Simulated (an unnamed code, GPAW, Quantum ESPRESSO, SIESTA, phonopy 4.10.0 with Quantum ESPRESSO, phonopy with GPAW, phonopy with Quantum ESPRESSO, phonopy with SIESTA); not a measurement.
# KBr (Fm-3m): bases and programs for finite displacements

How far do programs and bases agree on the phonons of KBr (Fm-3m)?

Main program and level: Quantum ESPRESSO 7.5; DFT LDA, scalar-relativistic, plane waves, PseudoDojo norm-conserving pseudopotentials (first level).

## Step 1: Set-up

It takes space group Fm-3m (No. 225, cubic). Conventional cell: a = 6.600 Å, b = 6.600 Å, c = 6.600 Å, α = 90.00°, β = 90.00°, γ = 90.00°. Nearest to K lie 6 Br at 3.30 Å. Nearest to Br lie 6 K at 3.30 Å. Farther neighbours and most contacts between anions are not listed.

## Step 2: A first look

A cheap run with smearing and empty bands tells whether the crystal has a gap, which sets the smearing width and the k meshes later on.

This step: DFT LDA, scalar-relativistic, plane waves, PAW; PAW set soft_1 (unnamed code).

input.yaml

```yaml
crystal:
  lattice:
    - [-3.3, 0.0, 3.3]
    - [0.0, 3.3, 3.3]
    - [-3.3, 3.3, 0.0]
  atoms:
    - { symbol: K, position: [0.0, 0.0, 0.0] }
    - { symbol: Br, position: [0.5, 0.5, 0.5] }
kpoints:
  mp_grid: { grid: [6, 6, 6] }
hamiltonian:
  xc: lda
  pseudopotentials: { kind: paw, paw: { folder: soft_1 }, xc_functional: pbe }
scf:
  occupations: { method: gaussian, width: 0.1 }
output:
  forces: true
  stress: true
  eigenvalues: true
```

Started as:

```console
> dft run input.yaml --threads 4 --pin off --max-ram 9216MiB --backend cpu --events-out ev --progress --plain --runs-dir out
```

Numbers of over 12 decimals in the logs are rounded to 6 here.

The program printed:

```text
Engine: dft, aarch64-unknown-linux-gnu
Pseudopotentials: kind: paw
Pseudopotential: K, paw, valence charge 9, recommended cutoff 420 eV (normal), soft_1/K.paw
Pseudopotential: Br, paw, valence charge 7, recommended cutoff 420 eV (normal), soft_1/Br.paw
Functional definition: SPW92
  exchange = slater_x
  correlation = pw_c
Crystal: 2 atoms, lattice volume = 71.874 Å³
Basis set: ecut = 420 eV, 1411 PW (Γ)
Bands: 12, of which v1, the nominal top of the filled ones, is band 8 counted from 1 (7 counted from 0)
Symmetry: 48 space group operations
Space group: Fm-3m (ITA 225), of the structure as read, at distance tolerance 4.2e-5 Å
k-points: 16 of 216
Non-local potential: K, projectors of the file, l = 0: 3, l = 1: 2, l = 2: 2
Non-local potential: Br, projectors of the file, l = 0: 2, l = 1: 2, l = 2: 2
PAW form: soft (Blöchl's): semilocal exchange-correlation on the pseudo side does not see the compensation charge
[...]
E_ewald      = -799.985846
  E_core_change = 0.464011  (= ΣΔE_core)
  E_smearing   = -0.000000  (= −TS)
  E_closure    = -0.000000  (closes the sum)
  Σ components = -4193.608965   (vs F -4193.608965, Δ=0.00e0)
--- Forces (eV/Å), atoms counted from 1 ---
  atom   1  K      0.00000000     0.00000000     0.00000000
  atom   2  Br    -0.00000000    -0.00000000     0.00000000
  max |Σ_I F_I| component: 7.56e-31 eV/Å
--- Stress (GPa, compression-positive) ---
       -1.641743       0.000000       0.000000
        0.000000      -1.641743      -0.000000
       -0.000000      -0.000000      -1.641743
  P = ⅓ Tr σ = -1.6417 GPa (-16.417 kbar)
--- Band table (eV; the first three rows and the last of 16) ---
  k-point 0: bands = [... 4 lower, -10.3385, 0.7949, 0.7949, 0.7949, 4.8256, 8.1522, 8.1522, 8.1522]
  k-point 1: bands = [... 4 lower, -10.2792, 0.3986, 0.7013, 0.7013, 5.5067, 7.9904, 8.4785, 8.4785]
  k-point 2: bands = [... 4 lower, -10.1694, -0.2043, 0.5263, 0.5263, 6.6371, 8.2191, 9.3483, 9.3483]
  k-point 15: bands = [... 4 lower, -10.2850, 0.0518, 0.2926, 0.3238, 7.1002, 8.3986, 8.7889, 9.7746]
[key lines of the parts left out:]
SCF converged after 7 iterations
Free energy (F): -4193.608965 eV
Fermi energy:    2.811633 eV
```

It took 1.8 s on 4 threads of Arm Neoverse V1, shared host; peak memory 0.34 GiB; 2 s of CPU time.

Worked out from the results:

* pressure: -1.642 GPa
* gap on the k-mesh: 4.031 eV
* volume per atom: 35.94 Å³

A gap of 4.0 eV opens on this mesh, so the crystal is taken as an insulator; the start stands at -1.6 GPa.

## Step 3: The level's own cell, Quantum ESPRESSO LDA

A level has its own equilibrium cell, which is sought here; levels that aren't relaxed below take the first one's cell. Plane waves with PseudoDojo NC potentials: the basis doesn't move with the atoms and converges with the cutoff.

This step: DFT LDA, scalar-relativistic, plane waves, PseudoDojo norm-conserving pseudopotentials (Quantum ESPRESSO 7.5).

relax.py

```python
import os
import numpy as np
from ase.io import read, write
from ase.calculators.espresso import Espresso, EspressoProfile
from ase.constraints import FixSymmetry
from ase.optimize import BFGS
from ase.filters import FrechetCellFilter

def calculator(label):
    return Espresso(profile=EspressoProfile(command='mpirun -n 4 pw.x -nk 4', pseudo_dir=os.path.abspath('pseudo')), directory=label,
                    pseudopotentials={'K': 'K.upf', 'Br': 'Br.upf'}, kpts=(6, 6, 6),
                    input_data=dict(ecutwfc=75.0, ecutrho=300.0, occupations='smearing', smearing='gaussian', degauss=0.002, conv_thr=1e-10,
                                    mixing_beta=0.7, electron_maxstep=200, tprnfor=True, tstress=True))

atoms = read('POSCAR')
atoms.set_constraint(FixSymmetry(atoms, symprec=1e-3))
atoms.calc = calculator('relax')
opt = BFGS(FrechetCellFilter(atoms), trajectory='relax.traj')
if not opt.run(fmax=0.002, steps=80):
    raise RuntimeError('relaxation not converged')
print('cell', atoms.cell.cellpar().round(4), 'volume per atom', round(atoms.get_volume() / len(atoms), 4))
```

POSCAR

```
K  Br
 1.0000000000000000
    -3.2999999999999998    0.0000000000000000    3.2999999999999998
     0.0000000000000000    3.2999999999999998    3.2999999999999998
    -3.2999999999999998    3.2999999999999998    0.0000000000000000
 K   Br 
   1   1
Direct
 -0.0000000000000000  0.0000000000000000 -0.0000000000000000
  0.5000000000000000  0.5000000000000000  0.5000000000000000
```

Started as:

```console
> python relax.py
```

The program printed:

```text
[clock times left out]
Step          Energy          fmax
BFGS:    0    -1247.146479        0.371698
BFGS:    1    -1247.152206        0.347898
BFGS:    2    -1247.186824        0.075201
BFGS:    3    -1247.188142        0.011482
BFGS:    4    -1247.188172        0.000297
cell [ 4.5042  4.5042  4.5042 60.     60.     60.    ] volume per atom 32.3084
```

The steps of the relaxation:

```csv
step,energy less that of the first step (eV),volume (Å³)
1,0.0000,71.87
2,-0.0057,71.30
3,-0.0403,63.47
4,-0.0417,64.79
5,-0.0417,64.62
```

```csv
"conventional cell, symmetrised",before,after,change
a (Å),6.600,6.370,-3.5 %
b (Å),6.600,6.370,-3.5 %
c (Å),6.600,6.370,-3.5 %
volume (Å³/atom),35.94,32.31,-10.1 %
```

The relaxed structure:

```cif
data_structure
_symmetry_space_group_name_H-M 'P 1'
_symmetry_Int_Tables_number 1
_cell_length_a 4.5042
_cell_length_b 4.5042
_cell_length_c 4.5042
_cell_angle_alpha 60.000
_cell_angle_beta 60.000
_cell_angle_gamma 60.000
_cell_volume 64.62
loop_
_atom_site_label
_atom_site_type_symbol
_atom_site_fract_x
_atom_site_fract_y
_atom_site_fract_z
_atom_site_occupancy
K1 K 0.00000 0.00000 0.00000 1
Br2 Br 0.50000 0.50000 0.50000 1
```

Worked out from the results:

* volume per atom: 32.31 Å³

The cutoff is raised for this step, since the stress converges more slowly than the forces and a low one would shrink the cell.

## Step 4: Displaced cells, Quantum ESPRESSO LDA (own cell)

Moving one atom of a 2×2×2 supercell by 0.01 Å and reading all forces gives a row of force constants; symmetry keeps the number of cells small.

forces.py

```python
import os
import numpy as np
from ase.io import read, write
from ase.calculators.espresso import Espresso, EspressoProfile
from glob import glob

def calculator(label):
    return Espresso(profile=EspressoProfile(command='mpirun -n 4 pw.x -nk 4', pseudo_dir=os.path.abspath('pseudo')), directory=label,
                    pseudopotentials={'K': 'K.upf', 'Br': 'Br.upf'}, kpts=(3, 3, 3),
                    input_data=dict(ecutwfc=64.0, ecutrho=256.0, occupations='smearing', smearing='gaussian', degauss=0.002, conv_thr=1e-10,
                                    mixing_beta=0.7, electron_maxstep=200, tprnfor=True, tstress=False))

forces = []
for name in sorted(glob('POSCAR-*')):
    atoms = read(name, format='vasp')
    atoms.calc = calculator(name.replace('POSCAR', 'disp'))
    forces.append(atoms.get_forces())
    print(name, 'energy', round(atoms.get_potential_energy(), 6), 'eV  largest force', round(float(abs(forces[-1]).max()), 5), 'eV/A', flush=True)
np.save('forces.npy', np.array(forces))
```

POSCAR

```
K  Br
 1.0000000000000000
    -3.1849701000000001    0.0000000000000000    3.1849701000000001
     0.0000000000000000    3.1849701000000001    3.1849701000000001
    -3.1849701000000001    3.1849701000000006    0.0000000000000000
 K   Br 
   1   1
Direct
 -0.0000000000000000  0.0000000000000000 -0.0000000000000000
  0.5000000000000000  0.4999999999999999  0.5000000000000000
```

displace.py

```python
import phonopy
from phonopy.interface.calculator import read_crystal_structure, write_supercells_with_displacements

cell, info = read_crystal_structure('POSCAR', interface_mode='vasp')
ph = phonopy.Phonopy(cell, supercell_matrix=[2, 2, 2], primitive_matrix='P')
ph.generate_displacements(distance=0.01)
write_supercells_with_displacements('vasp', ph.supercell, ph.supercells_with_displacements)
ph.save('phonopy_disp.yaml')
print(len(ph.supercells_with_displacements), 'displaced supercells of', len(ph.supercell), 'atoms')
```

Started as:

```console
> python displace.py
> python forces.py
```

The program printed:

```text
POSCAR-001 energy -9977.489665 eV  largest force 0.01517 eV/A
POSCAR-002 energy -9977.48967 eV  largest force 0.01448 eV/A
```

The largest force component is 0.015 eV/Å.

## Step 5: Force constants by phonopy, Quantum ESPRESSO LDA (own cell)

Forces over shifts give the constants, symmetry fills in the rest, and the drift of the forces is removed so that the acoustic modes vanish at Γ. Only wavevectors that fit the supercell are exact.

phonons.py

```python
import numpy as np
import phonopy

ph = phonopy.load('phonopy_disp.yaml', produce_fc=False, is_nac=False)
f = np.load('forces.npy')
ph.forces = f - f.mean(axis=1, keepdims=True)
ph.produce_force_constants()
ph.symmetrize_force_constants()
ph.run_mesh([2, 2, 2], is_gamma_center=True)
for q, w, x in zip(ph.mesh.qpoints, ph.mesh.weights, ph.mesh.frequencies):
    print('q', np.round(q, 4), 'weight', w, 'THz', np.round(x, 3))
ph.run_mesh([15, 15, 15], is_gamma_center=True)
ph.run_thermal_properties(temperatures=[100, 300], cutoff_frequency=0.05)
for t, F, S, C in zip(*ph.thermal_properties.thermal_properties):
    print(f'T {t:.0f} K  F {F:.3f} kJ/mol  S {S:.3f} J/K/mol  Cv {C:.3f} J/K/mol')
```

Started as:

```console
> python phonons.py
```

The program printed:

```text
q [0. 0. 0.] weight 1 THz [-0.    -0.    -0.     3.899  3.899  3.899]
q [-0.5  0.   0. ] weight 4 THz [2.379 2.379 2.918 3.309 3.309 4.638]
q [-0.5 -0.5  0. ] weight 3 THz [1.182 1.182 2.101 4.038 4.038 4.243]
T 100 K  F 1.790 kJ/mol  S 40.939 J/K/mol  Cv 41.763 J/K/mol
T 300 K  F -12.290 kJ/mol  S 91.887 J/K/mol  Cv 48.851 J/K/mol
```

Numbers from this step:

```
share of modes beyond 3i cm⁻¹ on the dense interpolated mesh       : 0
mean frequency                                                     : 98.3 cm⁻¹
Debye temperature (second moment)                                  : 194 K
logarithmic mean frequency                                         : 90.8 cm⁻¹
lowest frequency on the path                                       : 0 cm⁻¹
highest optical zone-centre mode (no LO-TO term)                   : 130.1 cm⁻¹
lowest optical zone-centre mode                                    : 130.1 cm⁻¹
lowest mode on the q mesh (acoustic ones at the zone centre apart) : 39.42 cm⁻¹
zero-point energy per atom                                         : 18.28 meV
heat capacity at 300 K                                             : 24.43 J/(mol atoms K)
vibrational entropy at 300 K                                       : 45.96 J/(mol atoms K)
```

No LO-TO term; unit eigenvectors of the mass-weighted matrix. Modes at Γ, with each element's share of the kinetic energy:

```csv
mode,frequency (cm⁻¹),symmetry,K %,Br %
1,0.0,T1u,33,67
2,0.0,T1u,33,67
3,0.0,T1u,33,67
4,130.1,T1u,67,33
5,130.1,T1u,67,33
6,130.1,T1u,67,33
```

Displacements in mode 5 (130.1 cm⁻¹), the largest set to 1:
```
K1   0.00  0.00  1.00
Br2  0.00  0.00 -0.49
```

Frequencies (cm⁻¹) at each irreducible wavevector; negative means imaginary. Frequencies by wavevector:

```csv
q (fractions),star,mode 1,mode 2,mode 3,mode 4,mode 5,mode 6
0 0 0,1,0,0,0,130.1,130.1,130.1
-0.5 0 0,4,79.36,79.36,97.33,110.4,110.4,154.7
-0.5 -0.5 0,3,39.42,39.42,70.09,134.7,134.7,141.5
```

Phonopy, no LO-TO term. The phonon branches at the labelled points (cm⁻¹):

```csv
point,branch 1,branch 2,branch 3,branch 4,branch 5,branch 6
Γ,0,0,0,130,130,130
halfway,35,35,83,123,135,135
X,39,39,70,135,135,142
halfway,45,51,69,132,135,142
U,58,66,71,124,137,142
jump to K,58,66,71,124,137,142
halfway,43,65,82,113,137,137
Γ,0,0,0,130,130,130
halfway,49,49,70,124,124,142
L,79,79,97,110,110,155
halfway,70,70,86,115,129,148
W,60,60,82,119,140,140
halfway,48,61,68,129,137,142
X,39,39,70,135,135,142
```

The phonon branches as a text plot (rows in cm⁻¹):

```
    151 |                                     ********
    145 |                *                  **        ***
    139 |          ***************        **            *********
    132 |****************         ********            **      ***
    126 |  ******        *         **    ****        *       *
    119 |                 **     **          **     *  ******
    113 |                   *   *              ********
    106 |                    ***
    100 |                                        *
     93 |                                      ** ***
     87 |       *           ****              *      **
     81 |      * **       **  * *            *   ***   *****
     74 |     *    **       ** * *              *   **      *
     68 |    *       *******    *           *  *      **    *****
     61 |                 ***     *        *  *         ****
     55 |               **   **  *           *              * *
     48 |   *          **      *   *      * *                ***
     42 |         ******        * *        *                   **
     35 |  *   ***               * **    **
     29 |    **                   *     *
     23 |   *                      **    *
     16 | **                        *** *
     10 | *                          **
      3 |*                             *
         Γ           X  U|K            Γ         L        W     X
```

Phonopy on the run's constants, 15x15x15 mesh, Gaussian sigma 2.0 cm-1. Table of phonon density of states by wavenumber; read off at these points; values in 1/cm⁻¹/cell:

```csv
wavenumber (cm⁻¹),Br,K
-5.0,4.5e-6,4.5e-6
0.0,1.2e-4,5.9e-5
5.0,1.0e-5,0
10.0,4.4e-4,2.2e-4
15.0,9.8e-4,4.7e-4
20.0,0.00190,8.8e-4
25.0,0.00344,0.00158
30.0,0.00472,0.00207
35.0,0.00918,0.00389
40.0,0.0195,0.00786
45.0,0.0279,0.0107
50.0,0.0300,0.0108
55.0,0.0347,0.0115
60.0,0.0436,0.0131
65.0,0.0525,0.0135
70.0,0.0582,0.0118
75.0,0.0664,0.00814
80.0,0.0501,0.00462
83.5,0.0565,0.00476
85.0,0.0552,0.00421
90.0,0.0273,0.00213
95.0,0.00513,3.8e-4
100.0,2.1e-4,1.0e-5
105.0,7.0e-5,0.00197
110.0,0.00254,0.0265
115.0,0.00803,0.0486
120.0,0.0112,0.0547
125.0,0.0127,0.0453
130.0,0.0184,0.0559
135.0,0.0260,0.0856
136.4,0.0247,0.0878
140.0,0.0188,0.0841
145.0,0.00792,0.0550
150.0,0.00152,0.0262
155.0,1.1e-4,0.00542
160.0,0,3.9e-5
165.0,0,0
```

Harmonic thermodynamic functions per atom, summed by phonopy over a mesh off the zone centre; melting is ignored. Thermodynamic functions:

```csv
T (K),F_vib (meV/atom),S (J/mol-atom/K),C_V (J/mol-atom/K)
0,18.28,0,0
50,16.86,8.261,13.61
100,9.27,20.48,20.89
200,-20.85,36.17,23.81
300,-63.73,45.96,24.43
400,-115.2,53.02,24.65
500,-173.1,58.54,24.76
600,-236.2,63.06,24.81
700,-303.6,66.88,24.85
800,-374.7,70.2,24.87
900,-449,73.13,24.89
1000,-526.2,75.76,24.9
```

The lowest mode on the 2×2×2 mesh, acoustic ones at Γ apart, lies at 39 cm⁻¹.

## Step 6: Relaxing the cell, SIESTA LDA DZ

A level has its own equilibrium cell, which is sought here; levels that aren't relaxed below take the first one's cell. Strictly confined atomic orbitals (DZ) keep the basis small; forces then carry an error of the basis and a ripple from the real-space grid.

This step: DFT LDA, numerical atomic orbitals (DZ), PseudoDojo norm-conserving pseudopotentials converted to PSML (SIESTA 5.4.2).

relax.py

```python
import os
import numpy as np
from ase.io import read, write
from ase.units import Rydberg
from ase.calculators.siesta import Siesta
from ase.calculators.siesta.parameters import Species
from ase.constraints import FixSymmetry
from ase.optimize import BFGS
from ase.filters import FrechetCellFilter

def calculator(label):
    return Siesta(label='siesta', directory=label, command='mpirun -n 4 siesta < PREFIX.fdf > PREFIX.out', xc='PW92', basis_set='DZ',
                  energy_shift=0.002 * Rydberg, mesh_cutoff=800 * Rydberg, spin='non-polarized', pseudo_path=os.path.abspath('pseudo'), symlink_pseudos=True,
                  species=[Species(symbol=e, basis_set='DZ', pseudopotential=e + '.psml') for e in ['K', 'Br']],
                  fdf_arguments={'kgrid.MonkhorstPack': ['6 0 0 0.0', '0 6 0 0.0', '0 0 6 0.0'], 'SCF.DM.Tolerance': 1e-6, 'MaxSCFIterations': 200, 'SCF.MustConverge': True,
                                 'ElectronicTemperature': '0.01 eV', 'SCF.Mixer.Weight': 0.2, 'SCF.Mixer.History': 8, 'Diag.ParallelOverK': True,
                                 'Grid.CellSampling': ['0.5 0.5 0.0', '0.5 0.0 0.5', '0.0 0.5 0.5']})

atoms = read('POSCAR')
atoms.set_constraint(FixSymmetry(atoms, symprec=1e-3))
atoms.calc = calculator('relax')
opt = BFGS(FrechetCellFilter(atoms), trajectory='relax.traj')
if not opt.run(fmax=0.002, steps=80):
    raise RuntimeError('relaxation not converged')
print('cell', atoms.cell.cellpar().round(4), 'volume per atom', round(atoms.get_volume() / len(atoms), 4))
```

POSCAR is that of step 4.

Started as:

```console
> python relax.py
```

The program printed:

```text
[clock times left out]
Step          Energy          fmax
BFGS:    0    -1246.574645        0.202349
BFGS:    1    -1246.576293        0.179155
BFGS:    2    -1246.582484        0.009661
BFGS:    3    -1246.582502        0.000543
cell [ 4.5643  4.5643  4.5643 60.     60.     60.    ] volume per atom 33.6182
```

Hardware: 4 MPI ranks.

The steps of the relaxation:

```csv
step,energy less that of the first step (eV),volume (Å³)
1,0.0000,64.62
2,-0.0016,64.90
3,-0.0078,67.11
4,-0.0079,67.24
```

```csv
"conventional cell, symmetrised",before,after,change
a (Å),6.370,6.455,+1.3 %
b (Å),6.370,6.455,+1.3 %
c (Å),6.370,6.455,+1.3 %
volume (Å³/atom),32.31,33.62,+4.1 %
```

Final coordinates:

```cif
data_structure
_symmetry_space_group_name_H-M 'P 1'
_symmetry_Int_Tables_number 1
_cell_length_a 4.5643
_cell_length_b 4.5643
_cell_length_c 4.5643
_cell_angle_alpha 60.000
_cell_angle_beta 60.000
_cell_angle_gamma 60.000
_cell_volume 67.24
loop_
_atom_site_label
_atom_site_type_symbol
_atom_site_fract_x
_atom_site_fract_y
_atom_site_fract_z
_atom_site_occupancy
K1 K 0.00000 0.00000 0.00000 1
Br2 Br 0.50000 0.50000 0.50000 1
```

Numbers from this step:

* volume per atom: 33.62 Å³

Its volume is 4.1 % above that of the first level, more than one functional should allow: the basis or the potentials of one of the two are at fault.

## Step 7: Forces on displaced supercells, SIESTA LDA DZ (own cell)

forces.py

```python
import os
import numpy as np
from ase.io import read, write
from ase.units import Rydberg
from ase.calculators.siesta import Siesta
from ase.calculators.siesta.parameters import Species
from glob import glob

def calculator(label):
    return Siesta(label='siesta', directory=label, command='mpirun -n 4 siesta < PREFIX.fdf > PREFIX.out', xc='PW92', basis_set='DZ',
                  energy_shift=0.002 * Rydberg, mesh_cutoff=800 * Rydberg, spin='non-polarized', pseudo_path=os.path.abspath('pseudo'), symlink_pseudos=True,
                  species=[Species(symbol=e, basis_set='DZ', pseudopotential=e + '.psml') for e in ['K', 'Br']],
                  fdf_arguments={'kgrid.MonkhorstPack': ['3 0 0 0.0', '0 3 0 0.0', '0 0 3 0.0'], 'SCF.DM.Tolerance': 1e-6, 'MaxSCFIterations': 200, 'SCF.MustConverge': True,
                                 'ElectronicTemperature': '0.01 eV', 'SCF.Mixer.Weight': 0.2, 'SCF.Mixer.History': 8, 'Diag.ParallelOverK': True,
                                 'Grid.CellSampling': ['0.5 0.5 0.0', '0.5 0.0 0.5', '0.0 0.5 0.5']})

forces = []
for name in sorted(glob('POSCAR-*')):
    atoms = read(name, format='vasp')
    atoms.calc = calculator(name.replace('POSCAR', 'disp'))
    forces.append(atoms.get_forces())
    print(name, 'energy', round(atoms.get_potential_energy(), 6), 'eV  largest force', round(float(abs(forces[-1]).max()), 5), 'eV/A', flush=True)
np.save('forces.npy', np.array(forces))
```

POSCAR

```
K  Br
 1.0000000000000000
    -3.2274391999999983    0.0000000000000000    3.2274391999999983
     0.0000000000000000    3.2274391999999987    3.2274391999999983
    -3.2274391999999983    3.2274391999999983    0.0000000000000000
 K   Br 
   1   1
Direct
 -0.0000000000000000  0.0000000000000000 -0.0000000000000000
  0.5000000000000000  0.4999999999999999  0.4999999999999999
```

displace.py is that of step 4.

Started as:

```console
> python displace.py
> python forces.py
```

The program printed:

```text
POSCAR-001 energy -9972.659877 eV  largest force 0.01932 eV/A
POSCAR-002 energy -9972.65989 eV  largest force 0.01737 eV/A
```

Numbers from this step:

| Quantity | Value |
| --- | --- |
| net force left over, by displaced cell | 2.00e-5, 5.00e-5 eV/Å |

The largest force components lie between 0.017 and 0.019 eV/Å.

(Continued in part 2 of 2.)

[Host names and launcher messages were left out of these logs when they were recorded.]

[Logs are printed without paths, hosts, clocks, repeated set-up lines and the standing remarks that a program may print on its own settings, such as how far it seeks lower states.]

[Hosts, paths, dates, database ids (printed as entryN), source tags and the programs' standing remarks are cut or masked in the printed files.]
